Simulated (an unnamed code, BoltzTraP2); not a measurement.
# Strain and the band edges of MgS

Wanted: volume and shear deformation potentials of MgS, with elastic constants from the same runs. The cell was relaxed beforehand at this level; its volume lies 0.8 % under that of the starting entry.

Calculated with the unnamed code; DFT PBEsol, scalar-relativistic, plane waves, PAW.

## 1. Set-up

Symmetry: F-43m, No. 216, cubic system. Conventional cell: a = 5.652 Å, b = 5.652 Å, c = 5.652 Å, α = 90.00°, β = 90.00°, γ = 90.00°. Mg has 4 S at 2.45 Å nearest. S has 4 Mg at 2.45 Å nearest. Farther neighbours and most contacts between anions are not listed.

## 2. Tight relaxation

The runs that follow take small differences, which need a base closer to rest than an ordinary relaxation gives.

Contents of input.yaml:

```yaml
crystal:
  lattice:
    - [0.0, 2.825892051, 2.825892051]
    - [2.825892051, 0.0, 2.825892051]
    - [2.825892051, 2.825892051, 0.0]
  atoms:
    - { symbol: Mg, position: [0.0, 0.0, 0.0] }
    - { symbol: S, position: [0.25, 0.25, 0.25] }
kpoints:
  mp_grid: { grid: [8, 8, 8] }
hamiltonian:
  xc: pbesol
scf:
  occupations: { method: fixed }
output:
  forces: true
  stress: true
  eigenvalues: true
relax:
  adjacent_minimum: "off"
  f_tol: 0.001
  max_steps: 60
  cell: { stress_tol: 0.01 }
```

Launch:

```
dft run input.yaml --threads 2 --pin off --max-ram 5120MiB --backend cpu --events-out ev --progress --plain --runs-dir out
```

Numbers of over 12 decimals in the logs are rounded to 6 here.

The log of the run:

```text
Engine: dft, aarch64-unknown-linux-gnu
Pseudopotentials: kind: paw
Pseudopotential: Mg, paw, valence charge 10, recommended cutoff 420 eV (normal), Mg.paw
Pseudopotential: S, paw, valence charge 6, recommended cutoff 420 eV (normal), S.paw
Functional definition: PBEsol
  exchange = pbesol_x
  correlation = pbesol_c
Crystal: 2 atoms, lattice volume = 45.133 Å³
[...]
--- Relaxed structure (1 steps of the walk, 1 accepted, 1 SCFs on fresh bases) ---
  F+E_penalty+E_count = -2799.76199166 eV   max|allowed force component| = 1.318e-16 eV/Å   (the final SCF, on the basis selected at the relaxed cell)
  cell:  # Å, volume = 45.1333 Å³
    - [0.0, 2.825892051, 2.825892051]
    - [2.825892051, 0.0, 2.825892051]
    - [2.825892051, 2.825892051, 0.0]
  atoms:
    - { symbol: Mg, position: [0.0, 0.0, 0.0] }
    - { symbol: S, position: [0.25, 0.25, 0.25] }
[key lines of the parts left out:]
SCF converged after 6 iterations
Free energy (F): -2799.761992 eV
Fermi energy:    3.110749 eV
P = ⅓ Tr σ = 0.0014 GPa (0.014 kbar)
```

The job ended after 2.1 s (2 threads of Arm Neoverse V1, shared host; peak memory 0.29 GiB; 3.9 s of CPU time).

Little changed from the start: no atom moved by 0.005 Å and no cell edge by 0.1 %.

This step gave:

- free energy: -2799.7620 eV
- pressure: 0.001421 GPa
- energy per atom: -1399.8810 eV
- volume per atom: 22.57 Å³
- VBM k: 0, 0, 0
- CBM k: 0, 0, 0
- gap on the ground-state mesh: 3.320 eV
- direct gap on the ground-state mesh: 3.320 eV

## 3. Curvature at the band edges

Central differences along 13 directions give the curvature at each extremum. Two step lengths are used, which the caption names.

input.yaml, the sections that differ from step 2:

```yaml
scf:
  occupations: { method: gaussian, width: 0.01 }
  n_extra_bands: 8
output:
  eigenvalues: true
  eigenstates:
    kpoints:
      - [0.0, 0.0, 0.0]
      - [0.0, 0.003598038, 0.003598038]
      - [0.003598038, 0.0, 0.003598038]
      - [0.003598038, 0.003598038, 0.0]
      - [0.002544197, 0.002544197, 0.005088393]
      - [-0.002544197, 0.002544197, 0.0]
      - [0.002544197, 0.005088393, 0.002544197]
      - [-0.002544197, 0.0, 0.002544197]
      [... 151 more points cut here ...]
checkpoint:
  read: start.run
  write: ck
  compress: false
  write_wavefunctions: false
  write_every: 100000
# crystal, kpoints, hamiltonian: as in step 2
# relax: removed
```

The log of the run:

```text
Warning: checkpoint.read: basis.xc_grid differs: saved 2, current 1 (points along each axis for each point of the dense box; where the key is left out runs that use forces, runs that use the stress, dielectric runs by a finite field, finite-displacement phonons, runs of phonons.displacement_patterns under a GGA or a meta-GGA, phonons by method: dfpt, dielectric runs by the response, runs on support functions, runs on [...]
[...]
--- Band table (eV; the first three rows and the last of 29) ---
  k-point 0: bands = [... 4 lower, -8.1765, 3.1107, 3.1107, 3.1107, 6.4304, 10.9645, 10.9645, 10.9645, ... 4 higher]
  k-point 1: bands = [... 4 lower, -8.0863, 2.4074, 3.0567, 3.0567, 7.1066, 10.7735, 11.1429, 11.1429, ... 4 higher]
  k-point 2: bands = [... 4 lower, -7.8525, 1.2125, 2.9348, 2.9348, 7.9680, 10.7989, 11.1725, 11.1725, ... 4 higher]
  k-point 28: bands = [... 4 lower, -7.2344, 0.7806, 1.2295, 1.7478, 8.4929, 10.9984, 11.1582, 11.5370, ... 4 higher]
[key lines of the parts left out:]
SCF converged after 3 iterations
Free energy (F): -2799.762010 eV
Fermi energy:    4.770574 eV
```

It took 4.5 s on 2 threads; peak memory 0.3 GiB; 8.8 s of CPU time.

Numbers from this step:

* gap: 3.320 eV
* least direct gap at the extrema: 3.320 eV

Principal masses from central differences at 0.008 and 0.03 1/Å; none where several bands meet, where no mass tensor could be fitted or where the gap at the point is too small for a parabola. Band extrema:

```
      band  point  k1    k2    k3  valleys in the zone  degeneracy  E - E_VBM (eV)  direct gap there (eV)  m1 (m_e)  m2 (m_e)  m3 (m_e)  DOS mass of one valley (m_e)  conductivity mass (m_e)  non-parabolicity (1/eV)
conduction      Γ   0     0     0                    1           1            3.32                   3.32     0.249     0.249     0.249                         0.249                    0.249                        -
conduction      X   0  -0.5  -0.5                    3           1           3.705                  4.756     0.381     0.381     0.601                         0.444                    0.434                        -
   valence      Γ   0     0     0                    1           3               0                   3.32         -         -         -                             -                        -                        -
```

The refined gap is 3.320 eV, within a few meV of the value on the ground-state mesh. The valence top is threefold here, which spin–orbit coupling would split.

## 4. Strained cell: uniform, +0.5 %

Uniform scaling of the cell gives the volume potentials and the stiffness against it.

The cell differs from the one that the last finished run ended in (a 3.996 → 4.016 Å, b 3.996 → 4.016 Å, c 3.996 → 4.016 Å).

Contents of input.yaml:

```yaml
crystal:
  lattice:
    - [0.0, 2.8400215113, 2.8400215113]
    - [2.8400215113, 0.0, 2.8400215113]
    - [2.8400215113, 2.8400215113, 0.0]
  atoms:
    - { symbol: Mg, position: [0.0, 0.0, 0.0] }
    - { symbol: S, position: [0.25, 0.25, 0.25] }
kpoints:
  mp_grid: { grid: [6, 6, 6] }
hamiltonian:
  xc: pbesol
scf:
  occupations: { method: gaussian, width: 0.01 }
  n_extra_bands: 8
output:
  forces: true
  stress: true
  eigenvalues: true
  eigenstates:
    kpoints:
      - [0.0, 0.0, 0.0]
      - [0.0, 0.5, 0.5]
      - [0.5, 0.0, 0.5]
      - [0.5, 0.5, 0.0]
      - [0.0, 0.0, 0.0]
  write_potential: true
  volumetric_format: npy
```

The log of the run:

```text
[...]
Crystal: 2 atoms, lattice volume = 45.814 Å³
Basis set: ecut = 420 eV, 893 PW (Γ), exchange–correlation on 54×54×54 points (8 copies of the dense FFT grid, shifted against one another)
Bands: 16, of which v1, the nominal top of the filled ones, is band 8 counted from 1 (7 counted from 0)
Symmetry: 24 space group operations
[...]
k-points: 16 of 216 (time reversal used)
[...]
k-point 0: bands = [... 4 lower, -8.2497, 2.9879, 2.9879, 2.9879, 6.2352, 10.8045, 10.8045, 10.8045, ... 4 higher]
  k-point 1: bands = [... 4 lower, -8.0981, 1.9014, 2.8982, 2.8982, 7.2524, 10.5411, 11.0546, 11.0546, ... 4 higher]
  k-point 2: bands = [... 4 lower, -7.7595, 0.4483, 2.7357, 2.7357, 7.9572, 10.7780, 10.7780, 10.9623, ... 4 higher]
  k-point 15: bands = [... 4 lower, -7.3406, 0.4731, 1.4246, 1.7205, 7.8065, 9.6967, 12.2026, 12.2135, ... 4 higher]
[key lines of the parts left out:]
SCF converged after 6 iterations
Free energy (F): -2799.759623 eV
Fermi energy:    4.611554 eV
P = ⅓ Tr σ = -0.8327 GPa (-8.327 kbar)
```

It took 1.1 s on 2 threads; peak memory 0.38 GiB.

From the run's Fermi level; bands 1 to 8 are filled. Levels at the listed points:

```
 k1   k2   k3  band 6 (eV)  band 7 (eV)  band 8 (eV)  band 9 (eV)  band 10 (eV)  band 11 (eV)
  0    0    0       -1.624       -1.624       -1.624        1.624         6.193         6.193
  0  0.5  0.5       -4.447       -2.658       -2.658        2.093         3.893         9.305
0.5    0  0.5       -4.447       -2.658       -2.658        2.093         3.893         9.305
0.5  0.5    0       -4.447       -2.658       -2.658        2.093         3.893         9.305
  0    0    0       -1.624       -1.624       -1.624        1.624         6.193         6.193
```

The pressure is -0.83 GPa.

The run ends at a pressure of -0.83 GPa.

## 5. Strained cell: uniform, -0.5 %

The opposite sign, so that central differences cancel the even orders.

The cell differs from the one that the last finished run ended in (a 4.016 → 3.976 Å, b 4.016 → 3.976 Å, c 4.016 → 3.976 Å).

input.yaml: that of step 4 with these lines changed.

```diff
@@ -2,5 +2,5 @@
   lattice:
-    - [0.0, 2.8400215113, 2.8400215113]
-    - [2.8400215113, 0.0, 2.8400215113]
-    - [2.8400215113, 2.8400215113, 0.0]
+    - [0.0, 2.8117625907, 2.8117625907]
+    - [2.8117625907, 0.0, 2.8117625907]
+    - [2.8117625907, 2.8117625907, 0.0]
   atoms:
```

The log of the run:

```text
[...]
Crystal: 2 atoms, lattice volume = 44.460 Å³
Basis set: ecut = 420 eV, 893 PW (Γ), exchange–correlation on 54×54×54 points (8 copies of the dense FFT grid, shifted against one another)
Bands: 16, of which v1, the nominal top of the filled ones, is band 8 counted from 1 (7 counted from 0)
Symmetry: 24 space group operations
[...]
k-points: 16 of 216 (time reversal used)
[...]
k-point 0: bands = [... 4 lower, -8.1004, 3.2379, 3.2379, 3.2379, 6.6304, 11.1278, 11.1278, 11.1278, ... 4 higher]
  k-point 1: bands = [... 4 lower, -7.9395, 2.1242, 3.1455, 3.1455, 7.6547, 10.8834, 11.3834, 11.3834, ... 4 higher]
  k-point 2: bands = [... 4 lower, -7.5781, 0.6205, 2.9784, 2.9784, 8.3269, 11.0799, 11.0799, 11.3587, ... 4 higher]
  k-point 15: bands = [... 4 lower, -7.1286, 0.6498, 1.6159, 1.9207, 8.0622, 10.0258, 12.5867, 12.6290, ... 4 higher]
[key lines of the parts left out:]
SCF converged after 6 iterations
Free energy (F): -2799.759520 eV
Fermi energy:    4.934172 eV
P = ⅓ Tr σ = 0.9007 GPa (9.007 kbar)
```

The job ended after 1 s (2 threads; peak memory 0.38 GiB).

From the run's Fermi level; bands 1 to 8 are filled. Levels at the listed points:

```
 k1   k2   k3  band 6 (eV)  band 7 (eV)  band 8 (eV)  band 9 (eV)  band 10 (eV)  band 11 (eV)
  0    0    0       -1.696       -1.696       -1.696        1.696         6.194         6.194
  0  0.5  0.5       -4.605       -2.766       -2.766        1.994         3.857         9.519
0.5    0  0.5       -4.605       -2.766       -2.766        1.994         3.857         9.519
0.5  0.5    0       -4.605       -2.766       -2.766        1.994         3.857         9.519
  0    0    0       -1.696       -1.696       -1.696        1.696         6.194         6.194
```

The pressure is 0.90 GPa.

The run ends at a pressure of 0.90 GPa.

## 6. Strained cell: along z, +0.5 %

A stretch along z lowers the symmetry: it can split degenerate edges and shift valleys on the z axis against those on x and y.

The cell differs from the one that the last finished run ended in (a 3.976 → 4.006 Å, b 3.976 → 4.006 Å, c 3.976 → 3.996 Å).

input.yaml: that of step 5 with these lines changed.

```diff
@@ -2,5 +2,5 @@
   lattice:
-    - [0.0, 2.8117625907, 2.8117625907]
-    - [2.8117625907, 0.0, 2.8117625907]
-    - [2.8117625907, 2.8117625907, 0.0]
+    - [0.0, 2.825892051, 2.8400215113]
+    - [2.825892051, 0.0, 2.8400215113]
+    - [2.825892051, 2.825892051, 0.0]
   atoms:
```

The log of the run:

```text
[...]
Crystal: 2 atoms, lattice volume = 45.359 Å³
Basis set: ecut = 420 eV, 893 PW (Γ), exchange–correlation on 54×54×54 points (8 copies of the dense FFT grid, shifted against one another)
Bands: 16, of which v1, the nominal top of the filled ones, is band 8 counted from 1 (7 counted from 0)
Symmetry: 8 space group operations
[...]
k-points: 30 of 216 (time reversal used)
[...]
k-point 0: bands = [... 4 lower, -8.2004, 3.0613, 3.0745, 3.0745, 6.3652, 10.9081, 10.9129, 10.9129, ... 4 higher]
  k-point 1: bands = [... 4 lower, -8.0458, 1.9747, 2.9729, 2.9862, 7.3849, 10.6537, 11.1562, 11.1703, ... 4 higher]
  k-point 2: bands = [... 4 lower, -7.6997, 0.5049, 2.8048, 2.8262, 8.0791, 10.8540, 10.9005, 11.0942, ... 4 higher]
  k-point 29: bands = [... 4 lower, -7.2829, 0.2033, 2.0403, 2.0403, 6.7860, 8.6236, 14.0542, 15.2555, ... 4 higher]
[key lines of the parts left out:]
SCF converged after 6 iterations
Free energy (F): -2799.761162 eV
Fermi energy:    4.719868 eV
P = ⅓ Tr σ = -0.2803 GPa (-2.803 kbar)
```

Run time: 1.6 s. Hardware: 2 threads; peak memory 0.38 GiB.

From the run's Fermi level; bands 1 to 8 are filled. Levels at the listed points:

```
 k1   k2   k3  band 6 (eV)  band 7 (eV)  band 8 (eV)  band 9 (eV)  band 10 (eV)  band 11 (eV)
  0    0    0       -1.659       -1.645       -1.645        1.645         6.188         6.193
  0  0.5  0.5       -4.493       -2.704       -2.702        2.055         3.868         9.392
0.5    0  0.5       -4.493       -2.704       -2.702        2.055         3.868         9.392
0.5  0.5    0       -4.517        -2.68        -2.68        2.066         3.904         9.334
  0    0    0       -1.659       -1.645       -1.645        1.645         6.188         6.193
```

At this level the gap is 3.29 eV on the k-mesh of the self-consistent run, which can miss the band edges.

## 7. Strained cell: along z, -0.5 %

The opposite sign, so that central differences cancel the even orders.

The cell differs from the one that the last finished run ended in (a 4.006 → 3.986 Å, b 4.006 → 3.986 Å, γ 59.8 → 60.2°).

input.yaml: that of step 6 with these lines changed.

```diff
@@ -2,4 +2,4 @@
   lattice:
-    - [0.0, 2.825892051, 2.8400215113]
-    - [2.825892051, 0.0, 2.8400215113]
+    - [0.0, 2.825892051, 2.8117625907]
+    - [2.825892051, 0.0, 2.8117625907]
     - [2.825892051, 2.825892051, 0.0]
```

The log of the run:

```text
[...]
Crystal: 2 atoms, lattice volume = 44.908 Å³
Basis set: ecut = 420 eV, 893 PW (Γ), exchange–correlation on 54×54×54 points (8 copies of the dense FFT grid, shifted against one another)
Bands: 16, of which v1, the nominal top of the filled ones, is band 8 counted from 1 (7 counted from 0)
Symmetry: 8 space group operations
[...]
k-points: 30 of 216 (time reversal used)
[...]
k-point 0: bands = [... 4 lower, -8.1507, 3.1491, 3.1491, 3.1621, 6.4969, 11.0174, 11.0174, 11.0224, ... 4 higher]
  k-point 1: bands = [... 4 lower, -7.9929, 2.0489, 3.0554, 3.0686, 7.5190, 10.7679, 11.2655, 11.2803, ... 4 higher]
  k-point 2: bands = [... 4 lower, -7.6393, 0.5623, 2.8856, 2.9071, 8.2023, 10.9552, 11.0004, 11.2264, ... 4 higher]
  k-point 29: bands = [... 4 lower, -7.2016, 0.2894, 2.0798, 2.0798, 6.8456, 8.6712, 14.3109, 15.3897, ... 4 higher]
[key lines of the parts left out:]
SCF converged after 6 iterations
Free energy (F): -2799.761145 eV
Fermi energy:    4.829527 eV
P = ⅓ Tr σ = 0.2972 GPa (2.972 kbar)
```

The job ended after 1.6 s (2 threads; peak memory 0.38 GiB; 3 s of CPU time).

From the run's Fermi level; bands 1 to 8 are filled. Levels at the listed points:

```
 k1   k2   k3  band 6 (eV)  band 7 (eV)  band 8 (eV)  band 9 (eV)  band 10 (eV)  band 11 (eV)
  0    0    0        -1.68        -1.68       -1.667        1.667         6.188         6.188
  0  0.5  0.5       -4.564       -2.727       -2.724        2.027         3.878         9.423
0.5    0  0.5       -4.564       -2.727       -2.724        2.027         3.878         9.423
0.5  0.5    0        -4.54        -2.75        -2.75        2.016         3.842         9.481
  0    0    0        -1.68        -1.68       -1.667        1.667         6.188         6.188
```

The run ends at a pressure of 0.30 GPa.

## 8. Strained cell: shear along [111], +0.5 %

A shear along [111] gives the trigonal potential and C44. The ions follow it, since the sublattices can shift against each other.

The cell differs from the one that the last finished run ended in (a 3.986 → 4.016 Å, b 3.986 → 4.016 Å, c 3.996 → 4.016 Å, α 59.9 → 59.3°, β 59.9 → 59.3°, γ 60.2 → 59.3°).

input.yaml, the sections that differ from step 7:

```yaml
crystal:
  lattice:
    - [0.0282589205, 2.8400215113, 2.8400215113]
    - [2.8400215113, 0.0282589205, 2.8400215113]
    - [2.8400215113, 2.8400215113, 0.0282589205]
  atoms:
    - { symbol: Mg, position: [0.0, 0.0, 0.0] }
    - { symbol: S, position: [0.25, 0.25, 0.25] }
relax:
  adjacent_minimum: "off"
  f_tol: 0.002
  max_steps: 30
# kpoints, hamiltonian, scf, output: as in step 7
```

The log of the run:

```text
[...]
k-point 31: bands = [... 4 lower, -7.4923, -0.1144, 2.8314, 2.8314, 8.1814, 10.7193, 10.7193, 11.5429, ... 4 higher]
--- Relaxed structure (4 steps of the walk, 4 accepted, 0 SCFs on fresh bases) ---
  F+E_penalty+E_count = -2799.76020988 eV   max|allowed force component| = 8.394e-4 eV/Å
  atoms:
    - { symbol: Mg, position: [0.000966777, 0.000966777, 0.000966777] }
    - { symbol: S, position: [0.249033, 0.249033, 0.249033] }
[key lines of the parts left out:]
SCF converged after 2 iterations
Free energy (F): -2799.760210 eV
Fermi energy:    4.786227 eV
P = ⅓ Tr σ = 0.0020 GPa (0.020 kbar)
```

It took 4.6 s on 2 threads; peak memory 0.38 GiB.

From the run's Fermi level; bands 1 to 8 are filled. Levels at the listed points:

```
 k1   k2   k3  band 6 (eV)  band 7 (eV)  band 8 (eV)  band 9 (eV)  band 10 (eV)  band 11 (eV)
  0    0    0       -1.734       -1.643       -1.643        1.643         6.052         6.247
  0  0.5  0.5       -4.539       -2.768       -2.681        2.028         3.864         9.386
0.5    0  0.5       -4.539       -2.768       -2.681        2.028         3.864         9.386
0.5  0.5    0       -4.539       -2.768       -2.681        2.028         3.864         9.386
  0    0    0       -1.734       -1.643       -1.643        1.643         6.052         6.247
```

The relaxation ends 0.5 meV an atom lower, with a largest force component of 8.4e-4 eV/Å.

(Part 1 of 2 ends here.)

[Launcher and loader lines and one remark on files are left out of these logs.]

[Logs are printed without paths, hosts, clocks, repeated set-up lines and the standing remarks that a program may print on its own settings, such as how far it seeks lower states.]

[Hosts, paths, dates, database ids (printed as entryN), source tags and the programs' standing remarks are cut or masked in the printed files.]
